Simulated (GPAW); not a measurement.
# KMnF3: two couplings from three orders, and a test

Aim: get Heisenberg couplings of KMnF3 from the energies of collinear orders, with pencil and paper, and test them on an order left out of the fit.

Method: PBE with U = 4 eV on Mn d; plane waves with GPAW's PAW setups, scalar-relativistic, in GPAW 26.7.0.

**1. The starting structure**

Symmetry: Pm-3m, No. 221, cubic system. Conventional cell: a = 4.189 Å, b = 4.189 Å, c = 4.189 Å, α = 90.00°, β = 90.00°, γ = 90.00°. Nearest to K lie 12 F at 2.96 Å. Nearest to Mn lie 6 F at 2.09 Å. F has 2 Mn at 2.09 Å and 4 K at 2.96 Å nearest. Farther neighbours and most contacts between anions are not listed.

**2. The parallel order**

All energies count from this run. A Hubbard term is added for the open shell, at a value in common use.

Contents of order1.py:

```python
import json
import numpy as np
from ase import Atoms
from ase.parallel import paropen, parprint
from gpaw import GPAW

atoms = Atoms(['K', 'Mn', 'F', 'F', 'F'],
    cell=[[4.1893, 0.0, 0.0],
         [0.0, 4.1893, 0.0],
         [0.0, 0.0, 4.1893]],
    scaled_positions=[[0.5, 0.5, 0.5],
         [0.0, 0.0, 0.0],
         [0.5, 0.0, 0.0],
         [0.0, 0.5, 0.0],
         [0.0, 0.0, 0.5]],
    pbc=True,
    magmoms=[0.0, 4.5, 0.0, 0.0, 0.0])
atoms.calc = GPAW(mode={'name': 'pw', 'ecut': 700},
    xc='PBE',
    kpts={'size': (6, 6, 6), 'gamma': True},
    occupations={'name': 'fermi-dirac', 'width': 0.05},
    convergence={'density': 1e-05, 'energy': 1e-05},
    maxiter=200,
    setups={'Mn': ':d,4.0'},
    symmetry={'tolerance': 1e-4},
    txt='order1.txt')
e = atoms.get_potential_energy(force_consistent=True)
res = {'free_energy': e, 'energy_sigma0': atoms.get_potential_energy(), 'fermi_energy': atoms.calc.get_fermi_level()}
res['moments'] = atoms.get_magnetic_moments().tolist()
res['total'] = atoms.get_magnetic_moment()
parprint('site moments (muB):', np.round(res['moments'], 3))
parprint(f"total moment: {res['total']:.3f} muB")
parprint(f'free energy: {e:.6f} eV')
atoms.calc.write('order1.gpw')
with paropen('results.json', 'w') as f:
    json.dump(res, f)
```

The run is started by

```bash
> OMP_NUM_THREADS=1 mpirun -n 4 gpaw python order1.py > order1.log
```

Numbers of over 12 decimals in the logs are rounded to 6 here.

What it wrote:

```text
site moments (muB): [0.    4.579 0.045 0.045 0.045]
total moment: 5.000 muB
free energy: -28.799656 eV

--- order1.txt ---
Input parameters:
  mode=PW(ecut=700),
  convergence={'density': 1e-05, 'energy': 1e-05},
  kpts=MonkhorstPack(size=(6, 6, 6), gamma=True),
  maxiter=200,
  occupations=Occupations(name='fermi-dirac', width=0.05),
  setups={'Mn': ':d,4.0'},
  symmetry=Symmetry(tolerance=0.0001),
  xc=XC(name='PBE')
[...]
|         26 |         9.873 |     0.000 |        10.106 |     0.000 |
|         27 |         9.873 |     0.000 |        10.106 |     0.000 |
|         28 |        12.424 |     0.000 |        13.941 |     0.000 |
|         29 |        15.147 |     0.000 |        15.684 |     0.000 |

Gap: 2.580 eV
Transition (v -> c):
  (s=0, k=19, n=24, [0.50, 0.50, 0.50]) -> (s=0, k=0, n=25, [0.00, 0.00, 0.00])
Direct/indirect transitions are different
Direct gap: 5.233 eV
Transition at: (s=0, k=1, n=24, [0.17, 0.00, 0.00])

[key lines of the parts left out:]
Free energy:     -28.799656
Converged in 11 steps
dipole moment: (-34.042603, -34.042603, -34.042603)  # |e|*Ang
Fermi level: 4.623
```

Wall time 25 s (4 MPI ranks of Arm Neoverse V1, shared host); peak memory 0.87 GiB.

Spin moment in the augmentation sphere by atom:

| atom | spin moment in the augmentation sphere (μB) |
| --- | --- |
| K1 | 0.00 |
| Mn2 | 4.58 |
| F3 | 0.04 |
| F4 | 0.04 |
| F5 | 0.04 |

This step gave:

- magnetization: 5.000 μB
- final state: ferromagnetic

After 11 cycles the largest moment stands at 4.58 μB.

**3. The orders used for the fit**

The other orders were run with the same settings, on meshes that hold the same points. Free energies (smearing 0.05 eV, its entropy term included) are divided by the number of Mn atoms; q is in fractions of the reciprocal vectors of the first run's cell.

| order | atoms | mesh | free energy (eV) | eV per Mn | largest moment (μB) |
| --- | --- | --- | --- | --- | --- |
| F + | 5 | 6×6×6 | -28.7997 | -28.7997 | 4.58 |
| AF q=(0,1/2,1/2) +- | 10 | 6×3×6 | -57.6359 | -28.8179 | 4.56 |
| AF q=(1/2,1/2,1/2) +- | 10 | 3×6×6 | -57.6517 | -28.8258 | 4.55 |

**4. Counting neighbours**

With E = −Σ J e_i·e_j over ordered pairs of unit vectors, turning a neighbour from parallel to opposed costs 2J a Mn atom. So an order lies 2 Σ n J over the parallel one, n being the opposed neighbours in each shell.

| shell | distance (Å) | neighbours | opposed in AF q=(0,1/2,1/2) +- | opposed in AF q=(1/2,1/2,1/2) +- | opposed in AF q=(0,0,1/2) +- |
| --- | --- | --- | --- | --- | --- |
| J1 | 4.19 | 6 | 4 | 6 | 2 |
| J2 | 5.92 | 12 | 8 | 0 | 8 |
| J3 | 7.26 | 8 | 0 | 8 | 8 |

Only J1 and J2 are kept.

**5. Solving**

```
2 × 4 × J1 + 2 × 8 × J2 = -18.27 meV    (AF q=(0,1/2,1/2) +-)
2 × 6 × J1 = -26.18 meV    (AF q=(1/2,1/2,1/2) +-)
J1 = -2.18 meV
J2 = -0.05 meV
```

**6. The test**

The couplings now give the orders that were left out:

```
2 × 2 × (-2.18) + 2 × 8 × (-0.05) = -9.52 meV    (AF q=(0,0,1/2) +-)
```

The runs themselves:

| order | atoms | mesh | free energy (eV) | eV per Mn | largest moment (μB) | over the parallel order (meV) | foretold (meV) |
| --- | --- | --- | --- | --- | --- | --- | --- |
| AF q=(0,0,1/2) +- | 10 | 6×6×3 | -57.6197 | -28.8099 | 4.57 | -10.20 | -9.52 |

**7. Mean-field temperature**

```
gain of AF q=(1/2,1/2,1/2) +- over disorder = (6 − 2 × 6) × (-2.18) + (12 − 2 × 0) × (-0.05) = 12.5 meV
T = 2 × 12.5 / (3 × 0.08617) = 97 K
```

**8. Outcome**

- J1 (Mn–Mn at 4.19 Å): -2.18 meV
- J2 (Mn–Mn at 5.92 Å): -0.05 meV
- largest miss on the orders left out: 0.68 meV
- mean-field ordering temperature: 97 K

The model misses the order left out by 0.68 meV, 2.6 % of the span of the orders, so it holds on this test. The first dropped shell that the test feels is J3 at 7.26 Å. The site moments spread by 0.74 % over the orders. The couplings are effective ones: further shells with opposed neighbours are folded into them or show in the miss. Mean field overstates the temperature of the model, and classical spins understate it for small quantum spins, by up to the factor (S+1)/S: about 1.4 for a moment of this size. A miss or a match within these factors says little.

[Logs and program files are shortened in this print: banners, set-up blocks, solver, clock and traceback lines can be left out without a mark of their own.]

[Logs are printed without paths, hosts, clocks, repeated set-up lines and the standing remarks that a program may print on its own settings, such as how far it seeks lower states.]

[Hosts, paths, dates, database ids (printed as entryN), source tags and the programs' standing remarks are cut or masked in the printed files.]

[Where a cell is said to come from a database of computed structures, the database is the Materials Project.]
